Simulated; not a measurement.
# Magnetic state of hypothetical BaGd2 from several starts

Aim: find out whether hypothetical BaGd2 carries moments, and which collinear order costs least.

Main program and level: unnamed code; PBE; plane-wave spin-polarised DFT, collinear, default PAW files, relaxation of atoms and cell.

## (1) Starting point

Symmetry: I4/mmm, No. 139, tetragonal system. Conventional cell: a = 3.952 Å, b = 3.952 Å, c = 14.637 Å, α = 90.00°, β = 90.00°, γ = 90.00°. Nearest to Gd lie 4 Ba at 3.65 Å and 8 Gd at 3.83 to 3.95 Å. Nearest to Ba lie 8 Gd at 3.65 Å and 4 Ba at 3.95 Å. invented: Er2Mg (I4/mmm) with Ba for Mg, Gd for Er. Farther neighbours are not listed.

## (2) A first, coarse relaxation

Lattice and positions are set free, within the symmetry that the program keeps.

Input file input.yaml:

```yaml
crystal:
  lattice:
    - [-1.975917, 1.975917, 7.318698]
    - [1.975917, -1.975917, 7.318698]
    - [1.975917, 1.975917, -7.318698]
  atoms:
    - { symbol: Gd, position: [0.66060321, 0.66060321, 0.0], spin: 7.0 }
    - { symbol: Gd, position: [0.33939679, 0.33939679, 0.0], spin: 7.0 }
    - { symbol: Ba, position: [0.0, 0.0, 0.0] }
magnetization:
  spin_polarized: true
kpoints:
  mp_grid: { grid: [8, 8, 8] }
hamiltonian:
  xc: pbe
scf:
  occupations: { method: fermi_dirac, width: 0.1 }
  lower_state_search: "off"
relax:
  adjacent_minimum: "off"
  f_tol: 0.05
  max_steps: 40
  cell: { stress_tol: 0.5 }
```

The run is started by

```console
$ dft run input.yaml --threads 2 --pin off --max-ram 5120MiB --backend cpu --events-out ev --progress --plain --runs-dir out
```

Numbers of over 12 decimals in the logs are rounded to 6 here.

The log of the run:

```text
basis.fft_grid_basis auto: the FFT boxes are laid along the combinations [[1, 0, 1], [0, 1, 1], [0, 0, 1]] of the cell's own vectors, 3.952, 3.952 and 7.834 Å long. The dense box has 27×27×54 points. Along the cell's own vectors, as sized, it would have 54×54×54, 4.00 times as many. Of the 16 symmetry operations that the crystal satisfies within crystal.symmetry.tolerance (time reversal apart; of a slab, those that k [...]
Engine: dft, aarch64-unknown-linux-gnu
Pseudopotentials: kind: paw
Pseudopotential: Gd, paw, valence charge 18, recommended cutoff 420 eV (normal), Gd.paw
Pseudopotential: Ba, paw, valence charge 10, recommended cutoff 420 eV (normal), Ba.paw
Functional definition: PBE
  parameter kappa = 0.804
  parameter beta = 0.066725
  exchange = pbe_x(kappa = kappa, mu = beta*pi^2/3)
  correlation = pbe_c(beta = beta)
Crystal: 3 atoms, lattice volume = 114.296 Å³
Basis set: ecut = 420 eV, 2245 PW (Γ), FFT grids on a1+a3, a2+a3, a3, exchange–correlation on 54×54×108 points (8 copies of the dense FFT grid, shifted against one another)
Bands: 36, of which v1, the nominal top of the filled ones, is band 23 counted from 1 (22 counted from 0)
Symmetry: 16 space group operations
Space group: I4/mmm (ITA 139), of the structure as read, at distance tolerance 4.9e-5 Å
Magnetic group: BNS 139.531 (UNI 1191), of the structure as read, at distance tolerance 4.9e-5 Å
k-points: 59 of 512
Non-local potential: Gd, projectors of the file, l = 0: 3, l = 1: 2, l = 2: 2, l = 3: 3
Non-local potential: Ba, projectors of the file, l = 0: 3, l = 1: 2, l = 2: 2, l = 3: 2
PAW form: soft (Blöchl's): semilocal exchange-correlation on the pseudo side does not see the compensation charge
PAW one-centre angular grid: Gd, 590 points (default); XC on 64 Gauss nodes
PAW one-centre angular grid: Ba, 194 points (default); XC on 64 Gauss nodes
Initial density: superposition of atomic densities (chi_scale 0.1, normalization cell)
Starting moments: Σ|m| = 14 μB on 2 of 3 sites
Initial wavefunctions: pseudopotential atomic-orbital guess
Functional: x = pbe(κ = 0.804, μ = 0.219515), c = pbe(β = 0.066725)
SCF iter   1: F=—  HF=-24608.737970 eV  |F-HF|=—  |Δ(HF+E_count)|=         —  Δρ=2.26e-1 (↑1.78e-1 ↓2.26e-1)  dr2=6.73e0  dr2_m=4.25e1  M=16.066 μB ∫|m|=16.069 μB  β_m=1.00  ethr=3.10e-3  ⟨swp⟩=7.1  Hψ=20281  notcnv=0
preconditioner: auto → Kerker (q_TF=auto, 2.344 Å⁻¹)  [metal: Δε(μ)=0.004 eV  Ē_g=8.156 eV  σ=0.100 eV  W_gap=0.01  n_scr=24 (ndim 8)  ℏωp=20.3 eV  f_vac=0.000  D(μ)=4.77/eV (n_scr^D=42)]
spin=Collinear: Kerker preconditioning applied to the charge; magnetization (m = ρ↑ − ρ↓) channel mixes plain (no charge-response kernel on spin).
SCF iter   2: F=—  HF=-24600.652474 eV  |F-HF|=—  |Δ(HF+E_count)|=    8.09e0  Δρ=9.22e-2 (↑1.78e-2 ↓9.22e-2)  dr2=9.26e0  dr2_m=2.26e0  M=13.299 μB ∫|m|=13.299 μB  β_m=0.19  ethr=3.10e-3  ⟨swp⟩=3.1  Hψ=9996  notcnv=0
Mixer restart at iter 2: flushing history
SCF iter   3: F=—  HF=-24605.825890 eV  |F-HF|=—  |Δ(HF+E_count)|=    5.17e0  Δρ=5.02e-2 (↑1.17e-2 ↓5.02e-2)  dr2=6.41e0  dr2_m=4.35e-1  M=15.619 μB ∫|m|=15.630 μB  β_m=0.42  ethr=3.10e-3  ⟨swp⟩=3.5  Hψ=9794  notcnv=0
Mixer restart at iter 3: flushing history
SCF iter   4: F=—  HF=-24606.841214 eV  |F-HF|=—  |Δ(HF+E_count)|=    1.02e0  Δρ=3.57e-2 (↑9.93e-3 ↓3.57e-2)  dr2=3.92e0  dr2_m=2.01e-1  M=15.578 μB ∫|m|=15.591 μB  β_m=0.79  ethr=3.10e-3  ⟨swp⟩=2.7  Hψ=7954  notcnv=0
Mixer restart at iter 4: flushing history
SCF iter   5: F=—  HF=-24608.986726 eV  |F-HF|=—  |Δ(HF+E_count)|=    2.15e0  Δρ=9.69e-3 (↑9.69e-3 ↓9.18e-3)  dr2=4.90e-1  dr2_m=7.56e-2  M=14.986 μB ∫|m|=14.998 μB  β_m=0.30  ethr=3.10e-3  ⟨swp⟩=3.1  Hψ=8979  notcnv=0  defer=1
[...]
SCF 1 converged in 21 iterations: F = -24613.156556 eV  dr2 = 4.59e-8
[...]
relax step   1: F+E_penalty+E_count = -24613.15655551 eV  Δ(F+E_penalty+E_count) = +0.000e0 eV  max|allowed force component| = 9.887e-1 eV/Å  Δτ_max = 0.0000 Å  P = +0.912 GPa  Ω = 114.296 Å³  (21 SCF iters, dr2 threshold 1.00e-7 eV, accepted)
[...]
relax step   2: F+E_penalty+E_count = -24613.46495112 eV  Δ(F+E_penalty+E_count) = -3.084e-1 eV  max|allowed force component| = 4.587e-1 eV/Å  Δτ_max = 0.1950 Å  P = +0.816 GPa  Ω = 116.311 Å³  energy of the carried Pulay correction = -2.454e-4 eV  (14 SCF iters, dr2 threshold 3.00e-7 eV, accepted)
[...]
relax step   4: F+E_penalty+E_count = -24613.58611529 eV  Δ(F+E_penalty+E_count) = -2.927e-2 eV  max|allowed force component| = 1.531e-2 eV/Å  Δτ_max = 0.0529 Å  P = -0.064 GPa  Ω = 123.863 Å³  energy of the carried Pulay correction = -1.128e-3 eV  (9 SCF iters, dr2 threshold 3.00e-7 eV, accepted)
[...]
relax step   6: F+E_penalty+E_count = -24613.61231437 eV  Δ(F+E_penalty+E_count) = -1.262e-2 eV  max|allowed force component| = 4.544e-2 eV/Å  Δτ_max = 0.0089 Å  P = -0.336 GPa  Ω = 124.037 Å³  energy of the carried Pulay correction = -1.148e-3 eV  (12 SCF iters, dr2 threshold 3.00e-7 eV, accepted)
[...]
relax step   7: F+E_penalty+E_count = -24613.62611278 eV  Δ(F+E_penalty+E_count) = -1.380e-2 eV  max|allowed force component| = 4.732e-2 eV/Å  Δτ_max = 0.0000 Å  P = -0.145 GPa  Ω = 124.037 Å³  stress off target by 2.41e-1 GPa  SCF on the basis re-selected at this cell (its energy is not comparable with the rows above)  (8 SCF iters)
basis re-selected at this cell: Δ(F+E_penalty+E_count) = -1.380e-2 eV, ΔP = +0.191 GPa vs the last step (what re-selecting the basis moved, of the pressure what is left beyond the Pulay correction that the steps carried, after the strain that the cell walked since its last selection, with what the two solves' SCF thresholds leave and, on support functions, any second-order correction that the steps lacked; it is no measure of the basis error at this ecutwfc). The dense FFT grid was sized anew with the basis: this SCF ran on 27×27×60 points, the steps before it on 27×27×54, so part of this shift can come from that change (see relax.cell in the input reference). [rest of the remark cut]
SCF converged after 8 iterations
Magnetization: 15.2374 μB (30.6187 up, 15.3813 down)
Absolute magnetization: 15.2678 μB (∫|ρ↑−ρ↓|, with the PAW one-centre terms)
Spin contamination: 0.0961 ħ² per cell (⟨S²⟩ above its minimum at these occupations)
Per-site moments (μB) at R_I (Å): [(7.280304, 1.466631), (7.280304, 1.466631), (0.012453, 1.582724)]
Free energy (F): -24613.626113 eV
Harris-Foulkes:  -24613.626113 eV  (|F-HF|=5.31e-10)
Internal energy: -24613.392662 eV  (E = F + TS)
E sigma→0 (E₀):  -24613.509388 eV
Entropy (-TS):   -0.233450 eV (-77.817 meV/atom)
Fermi energy:    9.565401 eV
--- Per-component energies (eV) ---
  E_band       = -205.965426
  E_kinetic    = 965.928716
  E_local      = -5774.080737  (includes V_loc(G=0)·N_el)
  E_nonlocal   = 645.314461
  E_hartree    = 2420.604720
  E_xc         = -629.598305
  E_vxc        = -635.072055  (∫ρ·V_xc dr)
  E_paw        = -18129.197138  (= ΣΔE_a)
  E_vpaw       = -249.263027  (= ΣTr[D̂ρ^β])
  E_aug_tail   = -0.000002  (compensation charges beyond the density's cutoff)
  E_ewald      = -4112.364379
  E_smearing   = -0.233450  (= −TS)
  E_closure    = -0.000000  (closes the sum)
  Σ components = -24613.626113   (vs F -24613.626113, Δ=0.00e0)
--- Forces (eV/Å), atoms counted from 1 ---
  atom   1  Gd     0.00000000    -0.00000000     0.04731902
  atom   2  Gd     0.00000000    -0.00000000    -0.04731902
  atom   3  Ba     0.00000000     0.00000000     0.00000000
  max |Σ_I F_I| component: 6.94e-18 eV/Å
--- Stress (GPa, compression-positive) ---
       -0.240540       0.000000       0.000000
        0.000000      -0.240540      -0.000000
        0.000000       0.000000       0.046540
  P = ⅓ Tr σ = -0.1448 GPa (-1.448 kbar)
--- Relaxed structure (6 steps of the walk, 6 accepted, 1 SCFs on fresh bases) ---
  F+E_penalty+E_count = -24613.62611278 eV   max|allowed force component| = 4.732e-2 eV/Å   (the final SCF, on the basis selected at the relaxed cell)
  cell:  # Å, volume = 124.0369 Å³
    - [-1.918454, 1.918454, 8.425358]
    - [1.918454, -1.918454, 8.425358]
    - [1.918454, 1.918454, -8.425358]
  atoms:
    - { symbol: Gd, position: [0.681815, 0.681815, 0] }
    - { symbol: Gd, position: [0.318185, 0.318185, 0] }
    - { symbol: Ba, position: [-3.1603498800411524e-19, -3.1603498800411514e-19, 0] }
```

Elapsed: 2.9 min, on 2 threads of Arm Neoverse V1, shared host; peak memory 0.68 GiB; 5.6 min of CPU time.

The steps of the relaxation:

```tsv
step	energy less that of the first step (eV)	largest force component (eV/Å)	pressure (GPa)	volume (Å³)
1	0.0000	0.9887	0.91	114.30
2	-0.3084	0.4587	0.82	116.31
3	-0.4003	0.3090	0.56	121.61
4	-0.4296	0.0153	-0.06	123.86
5	-0.4431	0.0208	-0.31	124.97
6	-0.4558	0.0454	-0.34	124.04
7*	-0.4696	0.0473	-0.14	124.04
```

Relaxation steps marked * repeat the geometry before them on a plane-wave basis chosen anew for their cell, so energy and pressure can jump there.

The run keeps the 16 symmetry operations that it works with, so distortions that break them were not tested.

```tsv
cell as run	before	after	change
a (Å)	7.834	8.851	+13.0 %
b (Å)	7.834	8.851	+13.0 %
c (Å)	7.834	8.851	+13.0 %
α (°)	150.78	154.96	+2.8 %
β (°)	150.78	154.96	+2.8 %
γ (°)	41.79	35.70	-14.6 %
volume (Å³/atom)	38.10	41.35	+8.5 %
```

The atoms that moved most (Å, as changes of fractional coordinates times the final cell):

```tsv
atom	dx	dy	dz	length
Gd2	0.000	0.000	-0.357	0.357
Gd1	0.000	0.000	0.357	0.357
```

The relaxed structure:

```xyz
3
Lattice="-1.9185 1.9185 8.4254 1.9185 -1.9185 8.4254 1.9185 1.9185 -8.4254" Properties=species:S:1:pos:R:3 pbc="T T T"
Gd    0.0000    0.0000   11.4891
Gd    0.0000    0.0000    5.3616
Ba    0.0000    0.0000    0.0000
```

The relaxation ends with a largest force component of 0.047 eV/Å and a pressure of -0.14 GPa.

## (3) Relaxing the structure

This relaxation starts from the cell in which the run before ended, with a plane-wave basis chosen for that cell.

input.yaml, the sections that differ from step 2:

```yaml
crystal:
  lattice:
    - [-1.91845378, 1.91845378, 8.42535767]
    - [1.91845378, -1.91845378, 8.42535767]
    - [1.91845378, 1.91845378, -8.42535767]
  atoms:
    - { symbol: Gd, position: [0.68181544, 0.68181544, 0.0], spin: 7.0 }
    - { symbol: Gd, position: [0.31818456, 0.31818456, 0.0], spin: 7.0 }
    - { symbol: Ba, position: [0.0, 0.0, 0.0] }
kpoints:
  mp_grid: { grid: [12, 12, 12] }
relax:
  adjacent_minimum: "off"
  f_tol: 0.01
  max_steps: 60
  cell: {}
# magnetization, hamiltonian, scf: as in step 2
```

The log of the run:

```text
[...]
Crystal: 3 atoms, lattice volume = 124.037 Å³
Basis set: ecut = 420 eV, 2449 PW (Γ), FFT grids on a1+a3, a2+a3, a3, exchange–correlation on 54×54×120 points (8 copies of the dense FFT grid, shifted against one another)
Bands: 36, of which v1, the nominal top of the filled ones, is band 23 counted from 1 (22 counted from 0)
Symmetry: 16 space group operations
[...]
k-points: 163 of 1728
[...]
Starting moments: Σ|m| = 14 μB on 2 of 3 sites
[...]
SCF iter   1: F=—  HF=-24608.696069 eV  |F-HF|=—  |Δ(HF+E_count)|=         —  Δρ=2.13e-1 (↑1.72e-1 ↓2.13e-1)  dr2=2.47e0  dr2_m=4.19e1  M=16.271 μB ∫|m|=16.282 μB  β_m=1.00  ethr=3.10e-3  ⟨swp⟩=7.5  Hψ=55659  notcnv=0
[...]
SCF iter  16: F=—  HF=-24613.604725 eV  |F-HF|=—  |Δ(HF+E_count)|=   7.08e-3  Δρ=3.60e-3 (↑5.70e-4 ↓3.60e-3)  dr2=2.63e-2  dr2_m=2.77e-3  M=15.261 μB ∫|m|=15.296 μB  β_m=0.30  ethr=4.51e-6  ⟨swp⟩=2.0  Hψ=19468  notcnv=0
[...]
spin-set hold released at iteration 16 (site moments' squared step at or under half its running peak, from the soft ceiling on): the magnetisation degrees of freedom join the quasi-Newton model from the next iteration; the mixer history was flushed
SCF iter  17: F=—  HF=-24613.616705 eV  |F-HF|=—  |Δ(HF+E_count)|=   1.20e-2  Δρ=1.85e-3 (↑2.78e-4 ↓1.85e-3)  dr2=4.62e-3  dr2_m=9.80e-4  M=15.178 μB ∫|m|=15.212 μB  β_m=0.38  ethr=4.51e-6  ⟨swp⟩=2.0  Hψ=21999  notcnv=0
[...]
SCF iter  25: F=-24613.626567 eV  HF=-24613.626567 eV  |F-HF|=3.28e-9  |Δ(HF+E_count)|=   6.93e-8  Δρ=2.03e-6 (↑7.46e-7 ↓2.03e-6)  dr2=4.96e-9  dr2_m=1.84e-9  M=15.217 μB ∫|m|=15.252 μB  ethr=2.17e-10  ⟨swp⟩=4.9  Hψ=40766  notcnv=0
SCF 1 converged in 25 iterations: F = -24613.626567 eV  dr2 = 4.96e-9
[...]
relax step   1: F+E_penalty+E_count = -24613.62656749 eV  Δ(F+E_penalty+E_count) = +0.000e0 eV  max|allowed force component| = 4.651e-2 eV/Å  Δτ_max = 0.0000 Å  P = -0.144 GPa  Ω = 124.037 Å³  (25 SCF iters, dr2 threshold 1.00e-7 eV, accepted)
[...]
relax step   2: F+E_penalty+E_count = -24613.62802158 eV  Δ(F+E_penalty+E_count) = -1.454e-3 eV  max|allowed force component| = 2.461e-3 eV/Å  Δτ_max = 0.0090 Å  P = -0.044 GPa  Ω = 123.545 Å³  energy of the carried Pulay correction = +5.629e-5 eV  (7 SCF iters, dr2 threshold 1.50e-7 eV, accepted)
[...]
relax step   4: F+E_penalty+E_count = -24613.62921766 eV  Δ(F+E_penalty+E_count) = -3.145e-4 eV  max|allowed force component| = 2.230e-3 eV/Å  Δτ_max = 0.0018 Å  P = +0.001 GPa  Ω = 123.284 Å³  energy of the carried Pulay correction = +8.618e-5 eV  (7 SCF iters, dr2 threshold 3.46e-8 eV, accepted)
[...]
relax step   5: F+E_penalty+E_count = -24613.62915221 eV  Δ(F+E_penalty+E_count) = +6.545e-5 eV  max|allowed force component| = 2.261e-3 eV/Å  Δτ_max = 0.0000 Å  P = +0.001 GPa  Ω = 123.284 Å³  stress off target by 1.76e-2 GPa  SCF on the basis re-selected at this cell (its energy is not comparable with the rows above)  (10 SCF iters)
basis re-selected at this cell: Δ(F+E_penalty+E_count) = +6.545e-5 eV, ΔP = +0.000 GPa vs the last step (what re-selecting the basis moved, of the pressure what is left beyond the Pulay correction that the steps carried, after the strain that the cell walked since its last selection, with what the two solves' SCF thresholds leave and, on support functions, any second-order correction that the steps lacked; it is no m [...]
SCF converged after 10 iterations
Magnetization: 15.2668 μB (30.6334 up, 15.3666 down)
Absolute magnetization: 15.2999 μB (∫|ρ↑−ρ↓|, with the PAW one-centre terms)
[...]
Per-site moments (μB) at R_I (Å): [(7.288044, 1.461375), (7.288044, 1.461375), (0.014806, 1.568304)]
Free energy (F): -24613.629152 eV
[...]
Internal energy: -24613.400882 eV  (E = F + TS)
E sigma→0 (E₀):  -24613.515017 eV
Entropy (-TS):   -0.228270 eV (-76.090 meV/atom)
Fermi energy:    9.631306 eV
[...]
--- Forces (eV/Å), atoms counted from 1 ---
  atom   1  Gd    -0.00000000     0.00000000    -0.00226120
  atom   2  Gd     0.00000000    -0.00000000     0.00226120
  atom   3  Ba     0.00000000     0.00000000    -0.00000000
  max |Σ_I F_I| component: 4.34e-19 eV/Å
--- Stress (GPa, compression-positive) ---
       -0.007544      -0.000000      -0.000000
       -0.000000      -0.007544      -0.000000
       -0.000000      -0.000000       0.017572
  P = ⅓ Tr σ = 0.0008 GPa (0.008 kbar)
--- Relaxed structure (4 steps of the walk, 4 accepted, 1 SCFs on fresh bases) ---
[...]
cell:  # Å, volume = 123.2843 Å³
    - [-1.900975, 1.900975, 8.528941]
    - [1.900975, -1.900975, 8.528941]
    - [1.900975, 1.900975, -8.528941]
  atoms:
    - { symbol: Gd, position: [0.682369, 0.682369, 0] }
    - { symbol: Gd, position: [0.317631, 0.317631, 0] }
    - { symbol: Ba, position: [0, 0, 0] }
```

Run time: 5.3 min. Hardware: 2 threads; peak memory 1.1 GiB.

Relaxation path:

```tsv
step	energy less that of the first step (eV)	largest force component (eV/Å)	pressure (GPa)	volume (Å³)
1	0.0000	0.0465	-0.14	124.04
2	-0.0015	0.0025	-0.04	123.54
3	-0.0023	0.0122	0.04	123.07
4	-0.0027	0.0022	0.00	123.28
5*	-0.0026	0.0023	0.00	123.28
```

Relaxation steps marked * repeat the geometry before them on a plane-wave basis chosen anew for their cell, so energy and pressure can jump there.

The run keeps the 16 symmetry operations that it works with, so distortions that break them were not tested.

```tsv
conventional cell, symmetrised	before	after	change
a (Å)	3.837	3.802	-0.9 %
b (Å)	3.837	3.802	-0.9 %
c (Å)	16.851	17.058	+1.2 %
volume (Å³/atom)	41.35	41.09	-0.6 %
```

Final coordinates:

```xyz
3
Lattice="-1.9010 1.9010 8.5289 1.9010 -1.9010 8.5289 1.9010 1.9010 -8.5289" Properties=species:S:1:pos:R:3 pbc="T T T"
Gd    0.0000    0.0000   11.6398
Gd    0.0000    0.0000    5.4181
Ba    0.0000    0.0000    0.0000
```

The relaxation ends with a largest force component of 0.0023 eV/Å and a pressure of 0.00 GPa.

[end of part 1 of 2]

[Logs and program files are shortened in this print: banners, set-up blocks, solver, clock and traceback lines can be left out without a mark of their own.]

[Logs are printed without paths, hosts, clocks, repeated set-up lines and the standing remarks that a program may print on its own settings, such as how far it seeks lower states.]

[Hosts, paths, dates, database ids (printed as entryN), source tags and the programs' standing remarks are cut or masked in the printed files.]

[Where a cell is said to come from a database of computed structures, the database is the Materials Project.]
